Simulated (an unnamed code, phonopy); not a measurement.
# How KBr (Fm-3m) expands on warming

Aim: the lattice, expansion, heat capacity and bulk modulus of KBr as it warms.

Experimental results on record:
- volume expansion coefficient 116.1 1e-6/K and heat capacity C_P per formula unit 52.3 J/mol/K near room temperature (given in “High-Throughput Prediction of Finite-Temperature Properties using the Quasi-Harmonic Approximation”, 2016, arXiv:1603.06924)
- volume expansion coefficient 117.6 1e-6/K near room temperature (given in “Descriptors for thermal expansion in solids”, 2017, arXiv:1701.03966)

Program: the unnamed code. Level of theory: DFT RPBE, scalar-relativistic, plane waves, PAW. Results are calculated unless marked as measured.

Report form: the programs' logs are mostly left out.

### 1. The starting structure

Symmetry: Fm-3m, No. 225, cubic system. Conventional cell: a = 6.600 Å, b = 6.600 Å, c = 6.600 Å, α = 90.00°, β = 90.00°, γ = 90.00°. K has 6 Br at 3.30 Å nearest. Nearest to Br lie 6 K at 3.30 Å. Farther neighbours and most contacts between anions are not listed.

Structure file:

```cif
data_structure
_symmetry_space_group_name_H-M 'Fm-3m'
_symmetry_Int_Tables_number 225
_cell_length_a 6.6000
_cell_length_b 6.6000
_cell_length_c 6.6000
_cell_angle_alpha 90.000
_cell_angle_beta 90.000
_cell_angle_gamma 90.000
_cell_volume 287.50
loop_
_atom_site_label
_atom_site_type_symbol
_atom_site_symmetry_multiplicity
_atom_site_Wyckoff_symbol
_atom_site_fract_x
_atom_site_fract_y
_atom_site_fract_z
_atom_site_occupancy
K1 K 4 a 0.00000 0.00000 0.00000 1
Br1 Br 4 b 0.50000 0.00000 0.00000 1
```

### 2. A first coarse run

A cheap single point shows whether the cell is a metal or an insulator and how far it is from rest; that sets the k-mesh and the occupations of what follows.

File input.yaml:

```yaml
crystal:
  lattice:
    - [0.0, 3.3, 3.3]
    - [3.3, 0.0, 3.3]
    - [3.3, 3.3, 0.0]
  atoms:
    - { symbol: K, position: [0.0, 0.0, 0.0] }
    - { symbol: Br, position: [0.5, 0.5, 0.5] }
kpoints:
  mp_grid: { grid: [6, 6, 6] }
hamiltonian:
  xc: rpbe
scf:
  occupations: { method: gaussian, width: 0.1 }
output:
  forces: true
  stress: true
  eigenvalues: true
```

Run with:

```
$ dft run input.yaml --threads 4 --pin off --max-ram 8192MiB --backend cpu --events-out ev --progress --plain --runs-dir out
```

Run time: 0.86 s. Hardware: 4 threads of Arm Neoverse V2, shared host; peak memory 0.29 GiB; 1.6 s of CPU time.

Numbers from this step:

- pressure: 2.121 GPa
- gap on the k-mesh: 4.772 eV
- volume per atom: 35.94 Å³

The start is under 2.1 GPa at this level and looks like an insulator or semiconductor on this mesh.

### 3. Relaxation

The vibrations must be taken about the equilibrium of this functional, not about the starting cell, so the structure is relaxed.

input.yaml, the sections that differ from step 2:

```yaml
scf:
  occupations: { method: gaussian, width: 0.02 }
output:
  forces: true
  stress: true
  eigenvalues: true
  write_density: true
  write_potential: true
  elf: true
  volumetric_format: npy
relax:
  adjacent_minimum: "off"
  f_tol: 0.005
  max_steps: 80
  cell: { stress_tol: 0.05 }
# crystal, kpoints, hamiltonian: as in step 2
```

The job ended after 1.9 s (4 threads; peak memory 0.33 GiB; 6 s of CPU time).

Step by step:

```tsv
step	energy less that of the first step (eV)	largest force component (eV/Å)	pressure (GPa)	volume (Å³)
1	0.0000	0.0000	2.12	71.87
2	-0.0456	0.0000	1.02	76.63
3	-0.0636	0.0000	0.19	81.63
4	-0.0644	0.0000	0.02	82.85
5*	-0.0645	0.0000	0.02	82.85
```

Relaxation steps marked * repeat the geometry before them on a plane-wave basis chosen anew for their cell, so energy and pressure can jump there.

Forces are held to the 48 operations that the run works with; a distortion that breaks them can't arise in this run.

```tsv
conventional cell, symmetrised	before	after	change
a (Å)	6.600	6.920	+4.9 %
b (Å)	6.600	6.920	+4.9 %
c (Å)	6.600	6.920	+4.9 %
volume (Å³/atom)	35.94	41.43	+15.3 %
```

Final coordinates:

```cif
data_structure
_symmetry_space_group_name_H-M 'P 1'
_symmetry_Int_Tables_number 1
_cell_length_a 4.8934
_cell_length_b 4.8934
_cell_length_c 4.8934
_cell_angle_alpha 60.000
_cell_angle_beta 60.000
_cell_angle_gamma 60.000
_cell_volume 82.85
loop_
_atom_site_label
_atom_site_type_symbol
_atom_site_fract_x
_atom_site_fract_y
_atom_site_fract_z
_atom_site_occupancy
K1 K 0.00000 0.00000 0.00000 1
Br2 Br 0.50000 0.50000 0.50000 1
```

This step gave:

- pressure: 0.02143 GPa
- gap on the k-mesh: 4.396 eV
- volume per atom: 41.43 Å³

ELF in the ac plane of the conventional cell at fractional y = 0.000, with atoms of K and Br within 0.2 Å of it. It is the smooth field of the valence electrons, not physical close to the nuclei.

Ten even steps from '0' (0.01) to '9' (0.86), each cell a mean:
```
8993059951289711699
9971048997899710489
7620037999998510146
1000014678775200001
1110000122211000111
7764100001100002577
9987300257641015899
8998401799984017998
1699403998996127982
0499504997897128971
4899403899995027995
9998301589972016999
9985200134310004789
5542000000000001345
0000002345443100000
3210025899987400013
9851048999998610279
9982059984699710699
7993059940189711798
```
Columns run along a (6.9 Å), rows up along c (6.9 Å), edges of the conventional cell, whose origin can differ from the input's. Atoms in or near the plane, at fractional coordinates: K at (0.00, 0.00), K at (0.50, 0.50), Br at (0.50, 0.00), Br at (0.00, 0.50).

Valence density in the ac plane of the conventional cell at fractional y = 0.000, with atoms of K and Br within 0.2 Å of it. It is the smooth field of the valence electrons, not physical close to the nuclei.

Ten even steps from '0' (0.0 e/Å³) to '9' (4.1 e/Å³), each cell a mean:
```
9620000221121000148
5300000122210000014
1000000011100000001
0000000000000000000
0000000000000000000
0000000000000000000
1100000001000000001
2210000035410000012
1210000269840000121
0220000279951000121
2210000157630000122
2100000012200000012
0000000000000000000
0000000000000000000
0000000000000000000
0000000000000000000
2100000012110000002
7410000122221000036
9720000220121000159
```
Columns run along a (6.9 Å), rows up along c (6.9 Å), edges of the conventional cell, whose origin can differ from the input's. Atoms in or near the plane, at fractional coordinates: K at (0.00, 0.00), K at (0.50, 0.50), Br at (0.50, 0.00), Br at (0.00, 0.50).

Electrostatic potential energy in the ac plane of the conventional cell at fractional y = 0.000, with atoms of K and Br within 0.2 Å of it. With pseudopotentials it is smooth inside the atoms' cores, unlike the true potential.

Ten even steps from '0' (-65 eV) to '9' (6 eV), each cell a mean:
```
2479999610038999853
5689999852379999975
8899999998899999998
9999999999999999999
9999999999999999999
9999999999999999999
8999999988899999998
3589999865579999973
0169999742358999830
0069999632258999820
0279999753468999951
5799999876789999986
9999999999999999999
9999999999999999999
9999999999999999999
9999999999999999999
7799999976689999987
3579999720159999864
2379999500038999852
```
Columns run along a (6.9 Å; values clipped at the 3rd and 97th percentile), rows up along c (6.9 Å), edges of the conventional cell, whose origin can differ from the input's. Atoms in or near the plane, at fractional coordinates: K at (0.00, 0.00), K at (0.50, 0.50), Br at (0.50, 0.00), Br at (0.00, 0.50).

The relaxation ends with a pressure of 0.02 GPa.

### 4. A second relaxation

The relaxation is run once more from where the first one ended, as the script does after a large change of volume or of the gap, with mesh and occupations reviewed.

input.yaml, the sections that differ from step 3:

```yaml
crystal:
  lattice:
    - [0.0, 3.460139963, 3.460139963]
    - [3.460139963, 0.0, 3.460139963]
    - [3.460139963, 3.460139963, 0.0]
  atoms:
    - { symbol: K, position: [0.0, 0.0, 0.0] }
    - { symbol: Br, position: [0.5, 0.5, 0.5] }
output:
  forces: true
  stress: true
  eigenvalues: true
# kpoints, hamiltonian, scf, relax: as in step 3
```

The job ended after 0.83 s (4 threads; peak memory 0.32 GiB; 2.6 s of CPU time).

Little changed from the start: no atom moved by 0.005 Å and no cell edge by 0.1 %.

### 5. Tight relaxation

The relaxation is repeated with tighter thresholds on force and stress, since phonons are sensitive to what is left; a change of mesh or smearing in the input moves the cell too.

input.yaml, the sections that differ from step 4:

```yaml
scf:
  occupations: { method: fixed }
relax:
  adjacent_minimum: "off"
  f_tol: 0.001
  max_steps: 60
  cell: { stress_tol: 0.01 }
# crystal, kpoints, hamiltonian, output: as in step 4
```

The job ended after 1.5 s (4 threads; peak memory 0.33 GiB).

Little changed from the start: no atom moved by 0.005 Å and no cell edge by 0.1 %.

Numbers from this step:

```
pressure          : 3.52e-6 GPa
gap on the k-mesh : 4.391 eV
volume per atom   : 41.51 Å³
```

The residual pressure is 3.5e-6 GPa, small enough for phonons.

### 6. An input with a fault

This input was changed on purpose, to see how the program answers.

File input.yaml:

```yaml
crystal:
  lattice:
    - [0.0, 3.4624595309, 3.4624595309]
    - [3.4624595309, 0.0, 3.4624595309]
    - [3.4624595309, 3.4624595309, 0.0]
  atoms:
    - { symbol: K, position: [0.0, 0.0, 0.0] }
    - { symbol: Br, position: [0.5, 0.5, 0.5] }
kpoints:
  mp_grid: { grid: [6, 6, 6] }
hamiltonian:
  xc: rpbe
scf:
  occupations: { method: fixed }
  max_iter: 80
output:
  eigenvalues: true
phonons:
  supercell: [2, 2, 2]
  qmesh: [2, 2, 2]
  thermal_expansion: {}
```

Run time: 0.02 s. Hardware: 4 threads; peak memory 0.031 GiB.

The input was rejected at the start.

The program's message: “Error: invalid value for `phonons.qmesh`: set beside supercell — each asks for the run's force constants: supercell solves them in one diagonal repeat, and qmesh at the wavevectors of a mesh, each in …”

The fault put into the input: a supercell and a q mesh together.

### 7. Phonons on strained cells

Thermal expansion follows from how the free energy of the vibrations (and of the electrons in a metal) changes with strain, so the program makes strained cells, their phonons and a fit in one run.

input.yaml, as its differences from that of step 6:

```diff
@@ -14,3 +14,2 @@
   occupations: { method: fixed }
-  max_iter: 80
 output:
@@ -18,4 +17,5 @@
 phonons:
-  supercell: [2, 2, 2]
+  method: dfpt
   qmesh: [2, 2, 2]
+  temperatures: { t_max: 500.0, t_step: 25 }
   thermal_expansion: {}
```

The job ended after 2 min (4 threads; peak memory 0.62 GiB).

Numbers from this step:

- pressure: -4.56e-4 GPa
- volume expansion coefficient at 298 K: 232.9 1e-6/K
- C_P at 298 K: 27.90 J/mol-atom/K
- entropy at 298 K: 54.92 J/mol-atom/K
- isothermal bulk modulus at 298 K: 7.457 GPa
- Grüneisen parameter at 298 K: 1.860
- volume at 298 K: 43.92 Å³/atom
- principal linear expansion coefficients at 298 K: 77.64, 77.64, 77.64 1e-6/K

Strained cells of the study; zero-point energy where phonons were solved; the pressures are stresses at a fixed cutoff and can carry an offset from the finite basis. Expansion cells, by row:

```tsv
cell	|a| (Å)	|b| (Å)	|c| (Å)	V (Å³/atom)	E - E_lowest (meV/atom)	pressure, compression positive (GPa)	gap (eV)	zero-point energy (meV/atom)
1	4.897	4.897	4.897	41.51	0	-0.003	4.391	-
2	4.936	4.936	4.936	42.51	0.772	-0.243	4.332	-
3	4.858	4.858	4.858	40.53	0.798	0.264	4.452	-
4	4.897	4.897	4.897	41.52	0	-0.005	4.391	13.64
5	4.921	4.921	4.921	42.14	0.314	-0.159	4.353	13.29
6	4.938	4.938	4.938	42.57	0.855	-0.255	4.329	13.05
7	4.979	4.979	4.979	43.65	3.318	-0.478	4.268	12.46
8	5.021	5.021	5.021	44.75	7.29	-0.676	4.208	11.89
9	5.063	5.063	5.063	45.88	12.68	-0.85	4.149	11.31
10	5.105	5.105	5.105	47.04	19.39	-1.004	4.09	10.74
11	4.848	4.848	4.848	40.29	1.24	0.333	4.466	-
12	4.873	4.873	4.873	40.9	0.302	0.158	4.428	-
13	5.146	5.146	5.146	48.18	26.98	-1.134	4.035	-
```

Quasi-harmonic; a, b, c are the run's own cell vectors. Expansion, by row:

```tsv
T (K)	a (Å)	b (Å)	c (Å)	alpha (deg)	beta (deg)	gamma (deg)	cell volume (Å³/cell)	alpha_a (1e-6/K)	alpha_b (1e-6/K)	alpha_c (1e-6/K)	alpha_V (1e-6/K)	C_P (J/mol-atom/K)	C_V (J/mol-atom/K)	S (J/mol-atom/K)	B_T (GPa)	B_S (GPa)	Grueneisen	extrapolation	fit error (1e-6/K)
0	4.911	4.911	4.911	60	60	60	83.75	0	0	0	0	0	0	0	10.33	10.33	-	0	0
25	4.911	4.911	4.911	60	60	60	83.77	15.31	15.31	15.31	45.92	8.191	8.178	3.446	10.29	10.31	1.458	0	0.01
50	4.915	4.915	4.915	60	60	60	83.95	37.53	37.53	37.53	112.6	17.71	17.55	12.52	10.11	10.21	1.64	0	0.03
75	4.92	4.92	4.92	60	60	60	84.22	47.29	47.29	47.29	141.9	21.54	21.16	20.53	9.89	10.07	1.682	0	0.04
100	4.926	4.926	4.926	60	60	60	84.54	52.48	52.48	52.48	157.4	23.32	22.71	27	9.66	9.92	1.705	0	0.05
125	4.933	4.933	4.933	60	60	60	84.88	56.03	56.03	56.03	168.1	24.35	23.5	32.33	9.42	9.76	1.723	0	0.05
150	4.94	4.94	4.94	60	60	60	85.25	58.95	58.95	58.95	176.9	25.04	23.94	36.83	9.17	9.6	1.74	0	0.08
175	4.948	4.948	4.948	60	60	60	85.64	61.67	61.67	61.67	185	25.59	24.21	40.73	8.91	9.42	1.757	0	0.09
200	4.955	4.955	4.955	60	60	60	86.04	64.4	64.4	64.4	193.2	26.06	24.39	44.18	8.65	9.24	1.775	0	0.1
225	4.964	4.964	4.964	60	60	60	86.47	67.28	67.28	67.28	201.8	26.5	24.51	47.27	8.37	9.05	1.794	0	0.11
250	4.972	4.972	4.972	60	60	60	86.92	70.42	70.42	70.42	211.2	26.95	24.6	50.09	8.07	8.85	1.815	0	0.15
275	4.981	4.981	4.981	60	60	60	87.39	73.93	73.93	73.93	221.8	27.42	24.66	52.68	7.76	8.63	1.837	0	0.19
298.1	4.99	4.99	4.99	60	60	60	87.85	77.64	77.64	77.64	232.9	27.9	24.71	54.92	7.46	8.42	1.86	0	0.21
300	4.99	4.99	4.99	60	60	60	87.89	77.96	77.96	77.96	233.9	27.94	24.71	55.09	7.43	8.4	1.861	0	0.21
325	5.001	5.001	5.001	60	60	60	88.42	82.69	82.69	82.69	248.1	28.52	24.75	57.35	7.08	8.16	1.889	0	0.21
350	5.011	5.011	5.011	60	60	60	88.98	88.36	88.36	88.36	265.1	29.19	24.78	59.48	6.7	7.89	1.919	0	0.24
375	5.023	5.023	5.023	60	60	60	89.6	95.37	95.37	95.37	286.1	30	24.8	61.52	6.28	7.6	1.954	0	0.34
400	5.035	5.035	5.035	60	60	60	90.27	104.3	104.3	104.3	313	31.02	24.82	63.49	5.82	7.27	1.995	0	0.74
425	5.049	5.049	5.049	60	60	60	91.02	116.4	116.4	116.4	349.2	32.37	24.84	65.41	5.3	6.91	2.043	0	1.22
450	5.065	5.065	5.065	60	60	60	91.87	133.7	133.7	133.7	401.2	34.28	24.85	67.31	4.71	6.49	2.102	0	1.05
475	5.083	5.083	5.083	60	60	60	92.89	161.5	161.5	161.5	484.4	37.33	24.86	69.24	4	6	2.179	0	4.36
500	5.107	5.107	5.107	60	60	60	94.19	216.4	216.4	216.4	649.2	43.35	24.88	71.29	3.09	5.39	2.288	0.01	46.88
```

The expansion coefficient by temperature; values in 1e-6/K:

```tsv
temperature (K)	volume	principal 1
0	0	0
25	45.9	15.3
50	113	37.5
75	142	47.3
100	157	52.5
125	168	56.0
150	177	59.0
175	185	61.7
200	193	64.4
225	202	67.3
250	211	70.4
275	222	73.9
298	233	77.6
300	234	78.0
325	248	82.7
350	265	88.4
375	286	95.4
400	313	104
425	349	116
450	401	134
475	484	161
500	649	216
```

At 298 K the volume expansion is 233 × 10⁻⁶/K and B_T is 7.46 GPa. The program raised the cutoff to 487.2 eV by itself: with no cutoff typed, the study takes about 1.16 times the default for its relaxations and scales it with the volume for the phonons.

### 8. Quasi-harmonic fit by phonopy

This step: DFT RPBE, scalar-relativistic, plane waves, PAW (phonopy 4.10.0).

Numbers from this step:

```yaml
volume_expansion_coefficient_at_300_k: 236.4 1e-6/K
isothermal_bulk_modulus_at_300_k: 7.36 GPa
c_p_at_300_k: 28.00 J/mol-atom/K
grueneisen_parameter_at_300_k: 1.864
```

Energy (each curve on its own zero) against volume; values in meV/atom:

```tsv
volume (Å³/atom)	static	F at 0 K	F at 300 K	F at 500 K
41.52	0	1.3	7.97	13.2
42.14	0.31	1.26	6.31	10.2
42.57	0.85	1.56	5.5	8.55
43.65	3.32	3.44	4.47	5.23
44.75	7.29	6.84	4.75	3.09
45.88	12.7	11.7	6.2	1.94
47.04	19.4	17.8	8.65	1.59
```

Phonopy-qha, vinet fit of F(V) at each temperature. Qha vinet, by row:

```tsv
T (K)	fitted volume (Å³/atom)	alpha_V (1e-6/K)	B_T (GPa)	C_P (J/mol-atom/K)	Grueneisen
75	42.11	139.6	9.91	21.64	1.658
100	42.27	156.2	9.69	23.45	1.695
125	42.44	167.1	9.45	24.45	1.717
150	42.62	176	9.19	25.12	1.735
175	42.82	184.3	8.93	25.65	1.752
200	43.02	192.8	8.64	26.11	1.771
225	43.23	201.9	8.35	26.55	1.791
250	43.45	212	8.04	26.99	1.813
275	43.69	223.3	7.71	27.47	1.837
300	43.94	236.4	7.36	28	1.864
325	44.21	251.6	7	28.59	1.894
350	44.5	269.6	6.61	29.29	1.928
375	44.81	291.1	6.21	30.12	1.967
400	45.15	317.5	5.78	31.15	2.011
425	45.53	350.4	5.33	32.43	2.062
450	45.95	392.4	4.85	34.09	2.12
475	46.43	447.6	4.35	36.32	2.189
```

The volume expansion coefficient by temperature; values in 1e-6/K:

```tsv
temperature (K)	phonopy-qha, Vinet	unnamed code's own study
75	140	142
100	156	157
125	167	168
150	176	177
175	184	185
200	193	193
225	202	202
250	212	211
275	223	222
300	236	234
325	252	248
350	270	265
375	291	286
400	318	313
425	350	349
450	392	401
475	448	484
```

The fit gives a volume expansion of 236 × 10⁻⁶/K at 300 K, against 233 at 298 K from the study itself, whose static fit uses more cells.

### 9. Results

```yaml
settings_of_these_figures: RPBE, 487.2 eV, k 6×6×6, q 2×2×2
volume_expansion_coefficient_at_298_k: 232.9 1e-6/K
c_p_at_298_k: 27.90 J/mol-atom/K
entropy_at_298_k: 54.92 J/mol-atom/K
isothermal_bulk_modulus_at_298_k: 7.457 GPa
grueneisen_parameter_at_298_k: 1.860
volume_at_298_k: 43.92 Å³/atom
principal_linear_expansion_coefficients_at_298_k: 77.64, 77.64, 77.64 1e-6/K
```

In words: Near room temperature KBr expands by 233 × 10⁻⁶/K in volume by RPBE, with C_P = 27.9 J/(mol K) per mole of atoms and B_T = 7.46 GPa. At some temperatures (first at 500 K) the program's own estimate of the fit error is large against the linear coefficients, so those rows are unreliable. Between 298.15 and 500 K the bulk modulus falls by 59 % and the Grüneisen parameter grows; in this range the quasi-harmonic approximation, which lacks anharmonicity at fixed volume, tends to overshoot. C_P at room temperature is 112 % of the classical 3R an atom; C_V is 99 %, and the rest is expansion work. A measured volume expansion coefficient near room temperature is 116.1 1e-6/K (arXiv:1603.06924); the calculated 233 1e-6/K differs by +101 %. A measured heat capacity per formula unit near room temperature is 52.3 J/mol/K (arXiv:1603.06924); the calculated 55.8 J/mol/K differs by +7 %. The PAW files were made for PBE and are used here under another functional, for which the program regenerates the frozen cores. The cell of these runs is 16 % larger in volume than the database cell; frequencies and all that rests on them shift with it.

[Logs are printed without paths, hosts, clocks, repeated set-up lines and the standing remarks that a program may print on its own settings, such as how far it seeks lower states.]

[Hosts, paths, dates, database ids (printed as entryN), source tags and the programs' standing remarks are cut or masked in the printed files.]

[A step with changed settings may run another functional than the one named; its input shows which.]

[Pressures of single members of a volume series are the stress at the run's cutoff; with an incomplete basis they can lie off −dE/dV of the same runs, and they are not shown converged.]
